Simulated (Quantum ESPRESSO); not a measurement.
Entries from a set of simulations; values are calculated unless marked as measured.

## MnSb: energy against a fixed spin moment

It takes space group P6_3/mmc (No. 194, hexagonal). The conventional cell has a = 4.150 Å, b = 4.150 Å, c = 5.780 Å, α = 90.00°, β = 90.00°, γ = 120.00°. Nearest to Mn lie 6 Sb at 2.80 Å and 2 Mn at 2.89 Å. Sb has 6 Mn at 2.80 Å nearest. Farther neighbours are not listed.

```
Mn Sb
1.0
     4.15000    0.00000    0.00000
    -2.07500    3.59401    0.00000
     0.00000    0.00000    5.78000
Mn Sb
2 2
Direct
  0.00000 0.00000 0.00000
  0.00000 0.00000 0.50000
  0.33333 0.66667 0.25000
  0.66667 0.33333 0.75000
```

- method: PBEsol; plane waves with GBRV 1.5 PBEsol potentials, no spin-orbit coupling (and 1 further level or step)
- program: Quantum ESPRESSO 7.5
- settings of one run: GBRV 1.5 PBEsol, potential files Sb: sb_pbesol_v1.4.uspp.F.UPF, Mn: mn_pbesol_v1.5.uspp.F.UPF, cutoff 544.23 eV, 8×8×8 k-mesh, 43 bands, fermi-dirac occupations, smearing width 0.1 eV, collinear spin, SCF threshold 8.00e-9, starting moments 3.5 3.5 0 0 μB
- cost: 11 runs, 20 min in all on 2 MPI ranks of Arm Neoverse V1, shared host (the runs of this entry)
- notes: The database entry behind the starting cell differs from later determinations by our own check (a about 0.5 % long). The run is spin-polarised, with a total moment of 6.74 μB a cell (absolute 7.59). All runs start parallel; opposed orders may lie lower.
- moment of the free run: 6.73 μB a cell
- energy at zero total moment: 1905 meV a cell over the lowest
- ΔE/ΔM² from the lowest point to 7.96 and to 5.68 μB: 202 and 147 meV/μB²

At zero total moment the site moments vanish, so the 1905 meV a cell is the energy of forming them. The points show one minimum alone.

[Logs and program files are shortened in this print: banners, set-up blocks, solver, clock and traceback lines can be left out without a mark of their own.]

[Logs are printed without paths, hosts, clocks, repeated set-up lines and the standing remarks that a program may print on its own settings, such as how far it seeks lower states.]

[Hosts, paths, dates, database ids (printed as entryN), source tags and the programs' standing remarks are cut or masked in the printed files.]

[Where a cell is said to come from a database of computed structures, the database is the Materials Project.]
